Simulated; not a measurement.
# CdS (P6_3mc): K_Cd, q = −1, part 2 of 2

Aim: the structure, spin and electronic states of K_Cd in CdS (P6_3mc) with charge −1. The model is a cell of 72 host atoms with 1 Cd taken out and 1 K put in.

Plane-wave PAW DFT, r2SCAN and PBEsol; relaxation and single points of a defect supercell at fixed charge in a uniform background.

So far: The starting structure; Relaxing the atoms, r2SCAN.

## 3. Levels and charges at this geometry

Level of this step: plane-wave PAW DFT, r2SCAN; single point of a charged defect supercell on the structure relaxed with r2SCAN; PAW set soft_1.

Defect states can disperse in a cell of this size, so the energy is taken again at a 2×2×2 shifted mesh, on the relaxed structure. This run also reports how far each state near the gap is spread.

The sampling is now a 2×2×2 shifted mesh.

Input file qm1.point/input.yaml:

```yaml
crystal:
  checkpoint: "../qm1.relax.run"
  host: checkpoint
total_charge: -1
basis:
  ecutwfc: 500
  xc_grid: 2
hamiltonian:
  xc: r2scan
  pseudopotentials: { kind: paw, paw: { folder: soft_1 } }
kpoints:
  mp_grid: { grid: [2, 2, 2], shift: [0.5, 0.5, 0.5] }
scf:
  occupations: { method: fermi_dirac, width: 0.01 }
  max_iter: 60
output:
  forces: true
  eigenvalues: true
  charged_corrections:
    epsilon: [6.29, 6.29, 6.38]
    static_epsilon: [9.82, 9.82, 10.49]
    defect_position: [0.444444, 0.555556, 0.500053]
  eigenstates: { localisation: true }
  populations: true
  band_densities: [{ bands: [v1, v1] }, { bands: [c1, c1] }]
  write_density: true
  write_potential: true
  volumetric_format: npy
  elf: true
checkpoint:
  read: "../qm1.relax.run"
  write: "../qm1.point.run"
  compress: false
  write_wavefunctions: false
  write_every: 100000
```

On the command line:

```
$ dft run input.yaml --threads 10 --pin off --max-ram 37683MiB --backend cuda --events-out ev --progress --plain --runs-dir out
```

Numbers of over 12 decimals in the logs are rounded to 6 here.

The log of the run:

```text
[...]
crystal.checkpoint: the structure is that of <dir>, a `relax` run, at its step 9: its result, under r2scan at a charge of -1 e; 72 atoms read, 0 with a starting moment; crystal.structure_sha256 for this input is
[...]
GPU FFT provider: cuFFT
GPU libraries: cuBLAS 13.8.2, cuFFT 12.4.0, cuSOLVER 12.3.4
Crystal: 72 atoms, lattice volume = 1829.072 Å³
Basis set: ecut = 500 eV, 46549 PW (Γ), exchange–correlation on 192×192×200 points (8 copies of the dense FFT grid, shifted against one another)
Bands: 556, of which v1, the nominal top of the filled ones, is band 463 counted from 1 (462 counted from 0)
Symmetry: 1 space group operations
[...]
k-points: 4 of 8 (time reversal used)
[...]
Stability of the state it starts from, as read at its close in the unpolarized treatment: not read negative (Ritz values of 1 − χ₀K, real part plus size of imaginary part, from 0.97 to 1.1, by its mixing steps under no symmetry)
[...]
GPU buffer pool allocated for 921600 grid points (all kernels)
[...]
SCF iter   6: F=-323590.978517 eV  HF=-323590.978517 eV  |F-HF|=1.05e-8  |Δ(HF+E_count)|=   7.75e-8  Δρ=1.98e-6  dr2=8.77e-8  dr2_τ=5.89e-9  ethr=1.08e-11  ⟨swp⟩=13.0  Hψ=18549  notcnv=0
SCF 1 converged in 6 iterations: F = -323590.978517 eV  dr2 = 8.77e-8
[...]
SCF converged after 6 iterations
Free energy (F): -323590.978517 eV
[...]
Internal energy: -323590.978517 eV  (E = F + TS)
E sigma→0 (E₀):  -323590.978517 eV
Fermi energy:    7.408447 eV
[...]
--- Forces (eV/Å), atoms counted from 1 ---
  atom   1  Cd    -0.01247462     0.00718129     0.01487796
  atom   2  Cd     0.01171842    -0.00899230     0.01460629
  [... 3 atoms left out ...]
  atom   6  Cd     0.00695237     0.00178522     0.00653559
  [... 4 atoms left out ...]
  atom  11  S      0.00335128    -0.00958711    -0.00021553
  [... 2 atoms left out ...]
  atom  14  Cd     0.01249280    -0.00711412     0.01474165
  [... 15 atoms left out ...]
  atom  30  Cd     0.01631668    -0.00529999     0.01595916
  [... 4 atoms left out ...]
  atom  35  S      0.00275706    -0.00109401    -0.02434206
  [... 2 atoms left out ...]
  atom  38  K     -0.00912092     0.00272560    -0.02582534
  [... 1 atom left out ...]
  atom  40  S      0.00652307    -0.00513338     0.04813811
  [... 2 atoms left out ...]
  atom  43  S      0.01149162     0.00197826    -0.00279350
  [... 18 atoms left out ...]
  atom  62  Cd     0.01287225    -0.01095901     0.01616215
  [... 7 atoms left out ...]
  atom  70  Cd     0.00224314    -0.00702230     0.00658396
  [... 2 atoms left out ...]
  max |Σ_I F_I| component: 2.22e-2 eV/Å
[...]
F Makov-Payne    = n/a  (the rows are of the electrons' constant alone; dft place-levels tells what screens the charge)
[...]
--- Band table (eV) ---
[...]
[... further k-points left out ...]
--- Löwdin populations: 72 sites ---
  site symbol       q [e]
     0     Cd     18.7039
     1     Cd     18.7025
  [... 3 atoms left out ...]
     5     Cd     18.7016
  [... 4 atoms left out ...]
    10      S      7.1457
  [... 2 atoms left out ...]
    13     Cd     18.7009
  [... 15 atoms left out ...]
    29     Cd     18.7010
  [... 4 atoms left out ...]
    34      S      7.1442
  [... 2 atoms left out ...]
    37      K      8.3421
  [... 1 atom left out ...]
    39      S      7.1753
  [... 2 atoms left out ...]
    42      S      7.1459
  [... 18 atoms left out ...]
    61     Cd     18.7011
  [... 7 atoms left out ...]
    69     Cd     18.7015
  [... 2 atoms left out ...]
  spilling = 0.007114 (of n_electrons = 926.000000)
--- Band densities, each state counted as filled ---
  window                                       electrons  max residual (eV)  cut levels
  bands: [v1, v1]                               2.000000             3.2e-9           0
  bands: [c1, c1]                               2.000000             1.2e-4           0
```

Elapsed: 14 s, on 1 × NVIDIA H100 80GB HBM3 with 10 threads of AMD EPYC 7R13 (Zen 3), shared host; peak memory 4.4 GiB; 75 s of CPU time.

Under r2SCAN at a 2×2×2 shifted mesh the largest force component on this structure is 0.05 eV/Å.

States next to the filling edge at the first k-point, on the run's own zero (eigenstates.tsv). The participation number counts the atoms that a state is spread over, of 72; bands count from 0.

| spin | band | energy (eV) | occupation | participation | largest share on | share |
| --- | --- | --- | --- | --- | --- | --- |
| both | 457 | 5.885 | 2.00 | 31.3 | S43 | 0.09 |
| both | 458 | 5.922 | 2.00 | 22.7 | S43 | 0.11 |
| both | 459 | 5.996 | 2.00 | 43.8 | S11 | 0.05 |
| both | 460 | 6.018 | 2.00 | 20.0 | S11 | 0.17 |
| both | 461 | 6.176 | 2.00 | 7.6 | S40 | 0.33 |
| both | 462 | 6.239 | 2.00 | 9.3 | S35 | 0.25 |
| both | 463 | 8.968 | 0.00 | 69.5 | Cd53 | 0.02 |
| both | 464 | 9.520 | 0.00 | 57.8 | Cd29 | 0.03 |
| both | 465 | 9.603 | 0.00 | 59.4 | Cd13 | 0.03 |
| both | 466 | 9.791 | 0.00 | 67.2 | Cd69 | 0.02 |
| both | 467 | 10.079 | 0.00 | 56.5 | Cd18 | 0.04 |

Under r2SCAN at the first k-point of a 2×2×2 shifted mesh, the highest filled state is spread over 9 of 72 atoms, and the lowest empty one, 2.73 eV above it, is spread over 69 of 72 atoms.

Löwdin populations of the atoms near the centre, and their excess over far atoms of the same element, which can also hold differences between inequivalent host sites (the log counts sites from 0):

| atom | distance from the centre (Å) | electrons | excess |
| --- | --- | --- | --- |
| K38 | 0.34 | 8.342 | - |
| S35 | 2.76 | 7.144 | 0.021 |
| S11 | 2.77 | 7.146 | 0.023 |
| S43 | 2.77 | 7.146 | 0.023 |
| S40 | 3.24 | 7.175 | 0.052 |
| Cd6 | 4.15 | 18.702 | -0.002 |
| Cd70 | 4.15 | 18.702 | -0.002 |
| Cd30 | 4.15 | 18.701 | -0.002 |

Smooth density of the highest filled band in the ac plane at fractional y = 0.556, through the centre, with atoms of Cd and S and K within 0.45 Å of it.

Ten steps, logarithmic in the rise over the least value, from '0' (0.00 × 1e-2 Å⁻³) to '9' (1.50 × 1e-2 Å⁻³), each cell a mean:
```
11333200122211455311222101333201122
11001001123210111101222110100001222
10000000111100000000111100000001111
00000000000000000000000000000000000
00000000000012221110000000000000000
00001221000124422432000122210110000
13312443100124413542001234423321000
24541442100012213321000234414532000
12331111000001001211000112123321000
00110110001113413421110001111100000
22331542123336878852332124324321111
33799973356655767755665347998633334
54798743689876300367887535888635666
64211234689986412478997642211246667
53201233578875301467876433200244555
21000111235543100234443221100012222
00000000001110000001100000000000000
22213542112234312443211134422321111
46646875212467836875311368845764112
57875986312479958996311468848875213
46762554211467846875311356536764212
23431111101234412443100112113432101
01111100000001000010000001111110000
00344310011101344310111002344200000
```
Columns run along a (12.5 Å), rows up along c (13.5 Å). Atoms in or near the plane, at fractional coordinates: Cd at (0.11, 0.00), S at (0.11, 0.19), Cd at (0.11, 0.50), S at (0.11, 0.69), Cd at (0.44, 0.99), S at (0.45, 0.18), K at (0.44, 0.53), S at (0.45, 0.74), Cd at (0.78, 0.00), S at (0.78, 0.19), Cd at (0.78, 0.50), S at (0.78, 0.69).

Smooth density of the lowest empty band in the ac plane at fractional y = 0.556, through the centre, with atoms of Cd and S and K within 0.45 Å of it.

Values in units of 1e-3 Å⁻³, 13 rows by 16 columns, each cell a mean:
```
0.8 1.7 1.3 0.6 0.4 0.6 1.0 1.7 0.8 0.4 0.4 0.9 1.9 1.3 0.6 0.5
0.7 1.2 1.1 0.6 0.4 0.3 0.4 0.5 0.3 0.3 0.5 0.8 1.3 1.0 0.5 0.5
0.9 0.5 0.5 1.0 1.4 0.5 1.9 3.2 0.7 0.9 1.3 0.6 0.5 0.5 1.5 2.0
0.9 5.2 4.3 0.7 1.2 0.6 2.5 2.7 1.3 1.0 0.9 1.9 5.3 3.4 1.0 1.7
0.8 3.4 2.9 0.6 0.7 0.5 0.3 0.4 0.3 0.7 0.6 1.5 3.1 2.6 0.5 0.8
1.2 0.9 1.0 1.2 0.7 0.3 0.2 0.4 0.2 0.5 0.9 1.2 0.7 1.2 1.0 0.9
0.9 1.7 1.3 1.1 0.4 0.2 0.1 0.3 0.1 0.3 0.6 0.9 2.3 0.9 0.7 0.5
0.4 0.9 0.8 0.4 0.3 0.2 0.1 0.1 0.1 0.2 0.3 0.5 1.0 0.7 0.3 0.4
0.7 0.5 0.4 0.5 0.7 0.6 0.3 0.2 0.4 0.7 0.6 0.4 0.5 0.6 0.9 1.0
0.7 1.6 1.2 0.8 1.7 0.9 0.8 1.3 0.5 1.4 1.3 0.6 1.8 1.0 1.2 1.8
1.2 4.8 3.7 0.6 1.0 0.6 3.7 4.1 1.7 0.8 0.7 1.8 4.0 4.2 0.4 0.7
0.6 1.5 1.2 0.5 0.6 0.4 1.2 1.8 0.6 0.5 0.6 0.7 1.6 1.0 0.6 0.7
1.5 1.9 1.4 1.2 0.6 0.9 1.1 1.2 1.3 0.6 0.7 1.3 2.2 1.5 1.4 0.9
```
Columns run along a (12.5 Å), rows up along c (13.5 Å). Atoms in or near the plane, at fractional coordinates: Cd at (0.11, 0.00), S at (0.11, 0.19), Cd at (0.11, 0.50), S at (0.11, 0.69), Cd at (0.44, 0.99), S at (0.45, 0.18), K at (0.44, 0.53), S at (0.45, 0.74), Cd at (0.78, 0.00), S at (0.78, 0.19), Cd at (0.78, 0.50), S at (0.78, 0.69).

Valence density in the ac plane at fractional y = 0.556, through the centre, with atoms of Cd and S and K within 0.45 Å of it. It is the smooth field of the valence electrons, not physical close to the nuclei.

Values in e/Å³, 13 rows by 16 columns, each cell a mean:
```
 0  6  3  0  0  0  4 10  1  0  0  1  6  2  0  0
 0  0  0  0  0  0  0  0  0  0  0  0  0  0  0  0
 0  0  0  0  0  0  1  1  0  0  0  0  0  0  0  0
 0  1  1  0  0  0  1  1  1  0  0  1  1  1  0  0
 0  1  1  0  0  0  0  0  0  0  0  1  1  1  0  0
 0  1  1  0  0  0  1  2  0  0  0  0  2  1  0  0
 1 12  9  0  0  0  2  3  0  0  0  2 15  3  0  0
 0  1  1  0  0  0  0  0  0  0  0  0  1  0  0  0
 0  0  0  0  0  0  0  0  0  0  0  0  0  0  0  0
 0  0  0  0  0  0  0  0  0  0  0  0  1  0  0  0
 0  1  1  0  0  0  1  1  1  0  0  1  1  1  0  0
 0  1  0  0  0  0  0  1  0  0  0  0  1  0  0  0
 1  9  5  0  0  0  3  6  1  0  0  1 11  3  0  0
```
Columns run along a (12.5 Å), rows up along c (13.5 Å). Atoms in or near the plane, at fractional coordinates: Cd at (0.11, 0.00), S at (0.11, 0.19), Cd at (0.11, 0.50), S at (0.11, 0.69), Cd at (0.44, 0.99), S at (0.45, 0.18), K at (0.44, 0.53), S at (0.45, 0.74), Cd at (0.78, 0.00), S at (0.78, 0.19), Cd at (0.78, 0.50), S at (0.78, 0.69).

## 4. Single point, PBEsol

PBEsol on the same structure is run to see how far the result rests on the functional, though not on the errors that semilocal functionals share; the sampling changes too, to one point at (¼, ¼, ¼), so differences hold both changes. This run also reports how far each state near the gap is spread.

The sampling is now one point at (¼, ¼, ¼).

Input file qm1.pbesol/input.yaml:

```yaml
crystal:
  checkpoint: "../qm1.relax.run"
  host: checkpoint
total_charge: -1
basis:
  ecutwfc: 420
  xc_grid: 2
hamiltonian:
  xc: pbesol
  pseudopotentials: { kind: paw, paw: { folder: soft_1 }, xc_functional: pbe }
kpoints:
  mp_grid: { grid: [1, 1, 1], shift: [0.25, 0.25, 0.25] }
scf:
  occupations: { method: fermi_dirac, width: 0.01 }
  max_iter: 60
output:
  forces: true
  eigenvalues: true
  charged_corrections:
    epsilon: [6.29, 6.29, 6.38]
    static_epsilon: [9.82, 9.82, 10.49]
    defect_position: [0.444444, 0.555556, 0.500053]
  eigenstates: { localisation: true }
  populations: true
  band_densities: [{ bands: [v1, v1] }, { bands: [c1, c1] }]
  write_density: true
  write_potential: true
  volumetric_format: npy
checkpoint:
  write: "../qm1.pbesol.run"
  compress: false
  write_wavefunctions: false
  write_every: 100000
```

The log of the run:

```text
[...]
GPU FFT provider: cuFFT
GPU libraries: cuBLAS 13.8.2, cuFFT 12.4.0, cuSOLVER 12.3.4
Crystal: 72 atoms, lattice volume = 1829.072 Å³
Basis set: ecut = 420 eV, 35769 PW (Γ), exchange–correlation on 180×180×192 points (8 copies of the dense FFT grid, shifted against one another)
Bands: 556, of which v1, the nominal top of the filled ones, is band 463 counted from 1 (462 counted from 0)
Symmetry: 1 space group operations
[...]
k-points: 1
[...]
GPU buffer pool allocated for 777600 grid points (all kernels)
[...]
SCF iter   1: F=—  HF=-319859.236776 eV  |F-HF|=—  |Δ(HF+E_count)|=         —  Δρ=2.40e-2  dr2=1.41e1  ethr=3.10e-3  ⟨swp⟩=6.0  Hψ=2011  notcnv=0  defer=47
[...]
SCF iter  11: F=-319855.662067 eV  HF=-319855.662067 eV  |F-HF|=8.27e-9  |Δ(HF+E_count)|=   1.35e-8  Δρ=6.17e-7  dr2=8.81e-9  ethr=1.08e-11  ⟨swp⟩=20.0  Hψ=6945  notcnv=0
[...]
max |Σ_I F_I| component: 7.18e-6 eV/Å
[...]
--- Band table (eV) ---
[...]
--- Löwdin populations: 72 sites ---
  site symbol       q [e]
     0     Cd     18.7530
     1     Cd     18.7505
[...]
5     Cd     18.7499
[...]
10      S      7.0856
[...]
13     Cd     18.7496
[...]
29     Cd     18.7498
[...]
34      S      7.0799
[...]
37      K      8.3571
  [... 1 atom left out ...]
    39      S      7.1105
  [... 2 atoms left out ...]
    42      S      7.0857
  [... 18 atoms left out ...]
    61     Cd     18.7497
  [... 7 atoms left out ...]
    69     Cd     18.7500
  [... 2 atoms left out ...]
  spilling = 0.007877 (of n_electrons = 926.000000)
--- Band densities, each state counted as filled ---
  window                                       electrons  max residual (eV)  cut levels
  bands: [v1, v1]                               2.000000             4.1e-9           0
  bands: [c1, c1]                               2.000000             8.8e-5           0
[key lines of the parts left out:]
SCF converged after 11 iterations
Free energy (F): -319855.662067 eV
Fermi energy:    7.490129 eV
```

The job ended after 5.1 s (1 × NVIDIA H100 80GB HBM3 with 10 threads; peak memory 1.8 GiB; 17 s of CPU time).

Under PBEsol at one point at (¼, ¼, ¼) the largest force component on this structure is 0.04 eV/Å.

Under PBEsol at one point at (¼, ¼, ¼), the highest filled state is spread over 10 of 72 atoms, and the lowest empty one, 2.22 eV above it, is spread over 70 of 72 atoms.

Smooth density of the highest filled band in the ac plane at fractional y = 0.556, through the centre, with atoms of Cd and S and K within 0.45 Å of it.

Values in units of 1e-2 Å⁻³, 13 rows by 16 columns, each cell a mean:
```
0.0 0.0 0.0 0.0 0.0 0.0 0.0 0.1 0.0 0.0 0.0 0.0 0.1 0.0 0.0 0.0
0.0 0.0 0.0 0.0 0.0 0.0 0.0 0.0 0.0 0.0 0.0 0.0 0.0 0.0 0.0 0.0
0.0 0.0 0.0 0.0 0.0 0.0 0.1 0.0 0.0 0.0 0.0 0.0 0.0 0.0 0.0 0.0
0.1 0.1 0.1 0.1 0.0 0.0 0.1 0.1 0.1 0.0 0.0 0.1 0.1 0.1 0.0 0.0
0.0 0.1 0.1 0.0 0.0 0.0 0.0 0.0 0.0 0.0 0.0 0.0 0.1 0.1 0.0 0.0
0.0 0.1 0.1 0.0 0.0 0.0 0.6 0.5 0.1 0.0 0.0 0.1 0.1 0.0 0.0 0.0
0.1 0.7 0.6 0.1 0.2 0.2 0.4 0.3 0.4 1.0 0.3 0.4 1.4 0.5 0.2 0.1
0.1 0.0 0.1 0.1 0.2 0.5 0.1 0.1 0.7 1.6 0.4 0.0 0.0 0.1 0.3 0.1
0.0 0.0 0.0 0.0 0.0 0.1 0.0 0.0 0.1 0.2 0.0 0.0 0.0 0.0 0.0 0.0
0.1 0.1 0.3 0.1 0.0 0.1 0.2 0.1 0.2 0.0 0.0 0.2 0.2 0.1 0.0 0.0
0.5 0.6 1.0 0.3 0.0 0.4 1.5 0.8 1.1 0.1 0.1 1.0 0.6 1.1 0.2 0.0
0.1 0.1 0.1 0.1 0.0 0.1 0.3 0.2 0.3 0.0 0.0 0.1 0.1 0.3 0.1 0.0
0.0 0.1 0.0 0.0 0.0 0.0 0.0 0.0 0.0 0.0 0.0 0.0 0.1 0.0 0.0 0.0
```
Columns run along a (12.5 Å), rows up along c (13.5 Å). Atoms in or near the plane, at fractional coordinates: Cd at (0.11, 0.00), S at (0.11, 0.19), Cd at (0.11, 0.50), S at (0.11, 0.69), Cd at (0.44, 0.99), S at (0.45, 0.18), K at (0.44, 0.53), S at (0.45, 0.74), Cd at (0.78, 0.00), S at (0.78, 0.19), Cd at (0.78, 0.50), S at (0.78, 0.69).

From the caveats of place-levels on the r2SCAN run of this state at a 2×2×2 shifted mesh, each cut to its opening words:

- charge −1: it parts from the run at its places by a charge that spreads by about 2.9 Å along one vector (1.9 Å or more is wide), by its potential at epsilon [6.29, 6.29, [...]
- charge −1: its alignment with the host at atomic sites is doubtful: the mean over the far sites moves by +0.0568 eV from their farther parts to their nearer, more than [...]
- charge −1: its displacements don't fall off away from the defect: farther atoms stand 0.045 Å off the host's places

## 5. Outcome

```
charge                                                                     : −1
total moment                                                               : none, the run has no spin polarisation
energy gained in the first finished relaxation of this state as set up     : 1.97 eV, from the randomly displaced start
largest displacement from the ideal sites (r2SCAN)                         : 0.69 Å
neighbours of K38 (r2SCAN)                                                 : S 2.90, S 2.90, S 2.90, S 2.91, Cd 4.01, Cd 4.01, Cd 4.02 Å
move of K38 off its site                                                   : 0.34 Å
highest filled state at the first k-point (r2SCAN, 2×2×2 shifted mesh)     : spread over 9 of 72 atoms
lowest empty state at the first k-point (r2SCAN, 2×2×2 shifted mesh)       : 2.73 eV above it, spread over 69 of 72 atoms
highest filled state at the first k-point (PBEsol, one point at (¼, ¼, ¼)) : spread over 10 of 72 atoms
lowest empty state at the first k-point (PBEsol, one point at (¼, ¼, ¼))   : 2.22 eV above it, spread over 70 of 72 atoms
```

In words: At charge −1 the cell relaxes by 1.97 eV from its start (a figure that depends in part on that start) in its first finished relaxation; after the last one (r2SCAN) atoms stand up to 0.69 Å from the ideal sites; at the first k-point (r2SCAN, 2×2×2 shifted mesh) the highest filled state is spread over 9 of 72 atoms and the lowest empty one lies 2.73 eV above it. place-levels (r2SCAN) holds charge −1 at 0 μB, and puts (0/−1) at 0.19 eV above the valence top, with a gap of 1.63 eV. The energy fell by 1.966 eV from the randomly displaced start; against the sites as typed, S40 ends farthest off, by 0.69 Å, once the mean shift is taken out. Against a neutral run at the same places, place-levels reads the difference in charge as wide (2.88 Å where it is widest against the cell, wide from 1.87 Å); the carrier so read can be that of either run. Limits (r2SCAN results): r2SCAN makes the gap too small and tends to spread out bound carriers; spin–orbit coupling, which can matter with heavy atoms, is left out.

[Logs are printed without paths, hosts, clocks, repeated set-up lines and the standing remarks that a program may print on its own settings, such as how far it seeks lower states.]

[Hosts, paths, dates, database ids (printed as entryN), source tags and the programs' standing remarks are cut or masked in the printed files.]

[A defect's name tells the site on which it was built; relaxed atoms can leave that site.]

[For some hosts the program warned that the k-mesh of the response run may be too coarse for force constants and the static dielectric constant; such warnings are not shown here.]
